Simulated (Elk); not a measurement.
## Cost against accuracy in the optics of TiB

How far do the settings move the optical read-outs of TiB? The cell comes from an older database entry, whose edges can differ from later determinations, mostly by under a per cent.

Calculated with Elk 11.2.3 (patched build); DFT, LDA, all-electron APW+lo, Dirac cores, scalar-relativistic bands, independent-particle optical response without local fields.

Report form: the programs' logs are mostly left out.

The database entry behind the starting cell is an old determination (1949), so it need not match the best structure at ambient conditions.

**1. Set-up**

It takes space group F-43m (No. 216, cubic). The conventional cell has a = 4.202 Å, b = 4.202 Å, c = 4.202 Å, α = 90.00°, β = 90.00°, γ = 90.00°. Nearest to Ti lie 4 B at 1.82 Å. B has 4 Ti at 1.82 Å nearest. Farther neighbours are not listed.

**2. Ground state**

The self-consistent density comes first; it also tells whether there is a gap, which decides the occupations and the need for a Drude term.

This step: DFT, LDA, all-electron APW+lo, Dirac cores, scalar-relativistic bands, ground state (Elk 11.2.3 (patched build)).

Contents of elk.in:

```
tasks
  0
  120

xctype
  3

nempty
  14

lorbcnd
  .true.

rgkmax
  7.0

swidth
  0.0018375

maxscl
  100

epsengy
  1e-05

sppath
  './'

avec
  0.000000000000 3.970314587839 3.970314587839
  3.970314587839 0.000000000000 3.970314587839
  3.970314587839 3.970314587839 0.000000000000

atoms
  2
  'Ti.in'
  1
  0.750000000000 0.750000000000 0.750000000000   0.000 0.000 0.000
  'B.in'
  1
  0.000000000000 0.000000000000 0.000000000000   0.000 0.000 0.000

ngridk
  10 10 10
```

The run is started by

```sh
$ OMP_NUM_THREADS=2 elk
```

Elapsed: 17 s, on 2 threads of Intel Xeon Platinum 8488C (Sapphire Rapids), shared host; peak memory 0.06 GiB.

This step gave:

| Quantity | Value |
| --- | --- |
| total energy | -876.5 Ha |
| Fermi energy | 11.33 eV |
| DOS at the Fermi level | 0.4032 states/eV/cell |

There are states at the Fermi level within the smearing, so the occupations stay smeared and the carriers get a Drude term.

**3. Independent particles**

The spectrum is a sum over vertical transitions between filled and empty bands at the fixed density, so many empty bands are needed.

This step: DFT, LDA, all-electron APW+lo, Dirac cores, scalar-relativistic bands, independent-particle optical response without local fields (Elk 11.2.3 (patched build)).

elk.in, as its differences from that of step 2:

```diff
@@ -1,4 +1,9 @@
 tasks
-  0
-  120
+  121
+
+optcomp
+  1 1
+
+intraband
+  .true.
 
@@ -17,9 +22,7 @@
 swidth
-  0.0018375
+  0.0110248
 
-maxscl
-  100
-
-epsengy
-  1e-05
+wplot
+  400 100 0
+  0.0 1.10248
```

The run is started by

```sh
$ OMP_NUM_THREADS=2 elk
```

Elapsed: 2.1 s, on 2 threads; peak memory 0.03 GiB.

This step gave:

```
centre of weight of the strongest loss peak in the window : 23.67 eV
Drude plasma energy, first axis                           : 6.837 eV
```

The Im ε, E ∥ x has structure finer than the step of the table below, so its rows give means over 1 eV, whole bins alone (the curve runs from 0.3 to 29.9 eV). Peaks (eV: height): 5.0: 11.8.

Sum at mesh points, not converged in k. The Im ε, E ∥ x by photon energy; means over each step:

photon energy (eV), Im ε, E ∥ x and a bar:
```
        1         51 ##############################
        2         17 ##########
        3         13 #######
        4         11 ######
        5         11 ######
        6          8 #####
        7          6 ###
        8          5 ###
        9          4 ##
       10          3 #
       11          2 #
       12          2 #
       13          1 #
       14          2 #
       15          2 #
       16          2 #
       17          1 #
       18          1 
       19          1 
       20          1 
       21          1 
       22          1 
       23          1 
       24          0 
       25          0 
       26          0 
       27          0 
       28          0 
       29          0
```

**4. Broadening, 0.05 eV**

In Elk the same width broadens the lines, damps the carriers and smears the Fermi surface, so the Drude weight can move with it.

elk.in, as its differences from that of step 3:

```diff
@@ -22,3 +22,3 @@
 swidth
-  0.0110248
+  0.0018375
```

The run is started by

```sh
$ OMP_NUM_THREADS=2 elk
```

The job ended after 2.1 s (2 threads; peak memory 0.03 GiB; 4.2 s of CPU time).

This step gave:

| Property | Result |
| --- | --- |
| centre of weight of the strongest loss peak in the window | 24.05 eV |
| Drude plasma energy, first axis | 4.513 eV |

The Im ε has structure finer than the step of the table below, so its rows give means over 1 eV, whole bins alone (the curve runs from 0.3 to 29.9 eV). Peaks (eV: height): base run 5.0: 11.8; broadening, 0.05 eV 0.5: 105, 0.9: 87.4, 1.4: 42.2, 1.8: 37.8, 2.5: 24.0, 3.1: 22.7.

The runs together. The Im ε by photon energy; means over each step:

| photon energy (eV) | base run | broadening, 0.05 eV |
| --- | --- | --- |
| 1 | 50.6 | 37.0 |
| 2 | 17.1 | 14.8 |
| 3 | 12.7 | 12.7 |
| 4 | 10.6 | 10.2 |
| 5 | 11.1 | 12.5 |
| 6 | 8.24 | 8.08 |
| 7 | 5.84 | 5.85 |
| 8 | 4.62 | 4.63 |
| 9 | 3.76 | 3.64 |
| 10 | 2.74 | 2.71 |
| 11 | 2.08 | 1.98 |
| 12 | 1.57 | 1.31 |
| 13 | 1.41 | 1.13 |
| 14 | 2.41 | 2.79 |
| 15 | 2.41 | 2.49 |
| 16 | 1.90 | 1.94 |
| 17 | 1.27 | 1.23 |
| 18 | 0.951 | 0.824 |
| 19 | 0.825 | 0.773 |
| 20 | 0.785 | 0.697 |
| 21 | 1.04 | 1.14 |
| 22 | 0.869 | 0.849 |
| 23 | 0.660 | 0.668 |
| 24 | 0.384 | 0.298 |
| 25 | 0.391 | 0.379 |
| 26 | 0.397 | 0.360 |
| 27 | 0.360 | 0.363 |
| 28 | 0.266 | 0.213 |
| 29 | 0.287 | 0.242 |

The Drude plasma energy along the first axis goes from 6.84 to 4.51 eV and the centre of weight of the strongest loss peak goes from 23.7 to 24.0 eV, at about the same cost with the bands' step included (this step alone took 2.1 s, against 2.1 s).

**5. Another setting tried**

In this try the input is made faulty on purpose, to show what that does.

elk.in, as its differences from that of step 4:

```diff
@@ -22,3 +22,3 @@
 swidth
-  0.0018375
+  0.0110248
 
@@ -27,2 +27,5 @@
   0.0 1.10248
+
+scissor
+  0.055124
```

The run is started by

```sh
$ OMP_NUM_THREADS=2 elk
```

Wall time 2.1 s (2 threads); peak memory 0.03 GiB; 4.2 s of CPU time.

The run finished. A setting was moved off its sound value on purpose, so it serves as a test and not as the result.

The fault put into the input: a scissors shift on a metal.

The base run's input doesn't have this fault.

The Drude plasma energy along the first axis goes from 6.84 to 5.13 eV and the centre of weight of the strongest loss peak goes from 23.7 to 25.5 eV, at about the same cost with the bands' step included (this step alone took 2.1 s, against 2.1 s).

The Im ε has structure finer than the step of the table below, so its rows give means over 1 eV, whole bins alone (the curve runs from 0.3 to 29.9 eV). Peaks (eV: height): sound run 5.0: 11.8; this run 2.3: 30.5.

The runs together. The Im ε by photon energy; means over each step:

| photon energy (eV) | sound run | this run |
| --- | --- | --- |
| 1 | 50.6 | 20.2 |
| 2 | 17.1 | 22.6 |
| 3 | 12.7 | 20.5 |
| 4 | 10.6 | 12.6 |
| 5 | 11.1 | 11.7 |
| 6 | 8.24 | 10.5 |
| 7 | 5.84 | 10.1 |
| 8 | 4.62 | 6.82 |
| 9 | 3.76 | 4.86 |
| 10 | 2.74 | 4.53 |
| 11 | 2.08 | 3.19 |
| 12 | 1.57 | 2.29 |
| 13 | 1.41 | 1.88 |
| 14 | 2.41 | 1.46 |
| 15 | 2.41 | 1.75 |
| 16 | 1.90 | 2.58 |
| 17 | 1.27 | 2.31 |
| 18 | 0.951 | 1.46 |
| 19 | 0.825 | 1.11 |
| 20 | 0.785 | 0.917 |
| 21 | 1.04 | 0.734 |
| 22 | 0.869 | 0.947 |
| 23 | 0.660 | 1.00 |
| 24 | 0.384 | 0.777 |
| 25 | 0.391 | 0.517 |
| 26 | 0.397 | 0.342 |
| 27 | 0.360 | 0.425 |
| 28 | 0.266 | 0.382 |
| 29 | 0.287 | 0.307 |

**6. Ground state for the next step**

The same ground state, with the settings of the next step.

This step: DFT, LDA, all-electron APW+lo, Dirac cores, scalar-relativistic bands, ground state (Elk 11.2.3 (patched build)).

elk.in, as its differences from that of step 5:

```diff
@@ -1,9 +1,4 @@
 tasks
-  121
-
-optcomp
-  1 1
-
-intraband
-  .true.
+  1
+  120
 
@@ -22,10 +17,9 @@
 swidth
-  0.0110248
+  0.0018375
 
-wplot
-  400 100 0
-  0.0 1.10248
+maxscl
+  100
 
-scissor
-  0.055124
+epsengy
+  1e-05
 
@@ -49,2 +43,2 @@
 ngridk
-  10 10 10
+  6 6 6
```

The run is started by

```sh
$ OMP_NUM_THREADS=2 elk
```

It took 5.4 s on 2 threads; peak memory 0.05 GiB.

This step gave:

```
Fermi energy           : 11.54 eV
DOS at the Fermi level : 2.162 states/eV/cell
```

**7. Coarser mesh, 6×6×6**

The spectrum is a sum over the zone, so the mesh is the first thing to converge.

This step: DFT, LDA, all-electron APW+lo, Dirac cores, scalar-relativistic bands, independent-particle optical response without local fields (Elk 11.2.3 (patched build)).

elk.in, as its differences from that of step 6:

```diff
@@ -1,4 +1,9 @@
 tasks
-  1
-  120
+  121
+
+optcomp
+  1 1
+
+intraband
+  .true.
 
@@ -17,9 +22,7 @@
 swidth
-  0.0018375
+  0.0110248
 
-maxscl
-  100
-
-epsengy
-  1e-05
+wplot
+  400 100 0
+  0.0 1.10248
```

The run is started by

```sh
$ OMP_NUM_THREADS=2 elk
```

The job ended after 0.6 s (2 threads; peak memory 0.03 GiB; 1.2 s of CPU time).

This step gave:

- centre of weight of the strongest loss peak in the window: 23.76 eV
- Drude plasma energy, first axis: 6.996 eV

The sum runs over mesh points 0.43 Å⁻¹ apart with no interpolation, so peaks are partly noise of the mesh, and the Drude plasma energy, a sum over the Fermi surface, isn't converged.

The Im ε has structure finer than the step of the table below, so its rows give means over 1 eV, whole bins alone (the curve runs from 0.3 to 29.9 eV). Peaks (eV: height): base run 5.0: 11.8; coarser mesh, 6×6×6 3.3: 17.9, 4.7: 11.8.

The runs together. Table of Im ε by photon energy; means over each step:

| photon energy (eV) | base run | coarser mesh, 6×6×6 |
| --- | --- | --- |
| 1 | 50.6 | 68.0 |
| 2 | 17.1 | 15.9 |
| 3 | 12.7 | 14.0 |
| 4 | 10.6 | 11.6 |
| 5 | 11.1 | 10.8 |
| 6 | 8.24 | 8.18 |
| 7 | 5.84 | 6.08 |
| 8 | 4.62 | 4.60 |
| 9 | 3.76 | 4.06 |
| 10 | 2.74 | 2.78 |
| 11 | 2.08 | 2.02 |
| 12 | 1.57 | 1.50 |
| 13 | 1.41 | 1.53 |
| 14 | 2.41 | 2.36 |
| 15 | 2.41 | 2.48 |
| 16 | 1.90 | 1.91 |
| 17 | 1.27 | 1.13 |
| 18 | 0.951 | 1.01 |
| 19 | 0.825 | 0.864 |
| 20 | 0.785 | 0.735 |
| 21 | 1.04 | 1.10 |
| 22 | 0.869 | 0.831 |
| 23 | 0.660 | 0.670 |
| 24 | 0.384 | 0.412 |
| 25 | 0.391 | 0.385 |
| 26 | 0.397 | 0.417 |
| 27 | 0.360 | 0.299 |
| 28 | 0.266 | 0.271 |
| 29 | 0.287 | 0.310 |

The Drude plasma energy along the first axis goes from 6.84 to 7.00 eV and the centre of weight of the strongest loss peak goes from 23.7 to 23.8 eV, in 32 % of the base run's time with the bands' step included (this step alone took 0.6 s, against 2.1 s). Some of the saving comes from restarting its ground state from the converged density.

**8. Cost and result**

Missteps, static runs and runs along another axis are left out of this table.

Times include the step that made the bands; memory is that of the last step alone.

Times are for 2 threads of Intel Xeon Platinum 8488C (Sapphire Rapids), shared host. Results by setting:

| no. | run | Drude plasma energy, first axis (eV) | centre of weight of the strongest loss peak in the window (eV) | time | memory (GiB) |
| --- | --- | --- | --- | --- | --- |
| 1 | independent particles | 6.837 | 23.67 | 19 s | 0.03 |
| 2 | broadening, 0.05 eV | 4.513 | 24.05 | 19 s | 0.03 |
| 3 | coarser mesh, 6×6×6 | 6.996 | 23.76 | 6 s | 0.03 |

**9. Results**

```yaml
drude_plasma_energy_first_axis: 6.84 eV
centre_of_weight_of_the_strongest_loss_peak_in_the_window_first_axis: 23.7 eV
```

**Reading.** The Drude plasma energy along the first axis, missteps apart, moves most in “broadening, 0.05 eV” (-34 %) and “coarser mesh, 6×6×6” (+2 %). Along x the bare Drude plasma energy is 6.8 eV; Re ε first rises through zero at 2.81 eV, far lower, because interband transitions screen the carriers. Im ε is 13 there, so the loss peak at that energy is weak. Across the runs of step 8 the Drude plasma energy, first axis runs from 4.51 eV (broadening, 0.05 eV) to 7.00 eV (coarser mesh, 6×6×6), while the wall time spans a factor of 3.2. The carriers' damping of 0.3 eV is typed, not computed; at 0.8 eV the carriers give 41 % of Im ε along the first axis; the rest comes from the sum over bands, which at low energy also holds close bands and the noise of the mesh. In the base run the sum runs over mesh points 0.26 Å⁻¹ apart with no interpolation, so peaks are partly noise of the mesh, and the Drude plasma energy, a sum over the Fermi surface, isn't converged. Besides steps told in other documents, this task had 2 runs with a known fault of program or setting; those not told in a step above aren't shown.

[Machine, clock and banner lines and Python warnings are left out of the logs.]

[Logs are printed without paths, hosts, clocks, repeated set-up lines and the standing remarks that a program may print on its own settings, such as how far it seeks lower states.]

[Hosts, paths, dates, database ids (printed as entryN), source tags and the programs' standing remarks are cut or masked in the printed files.]
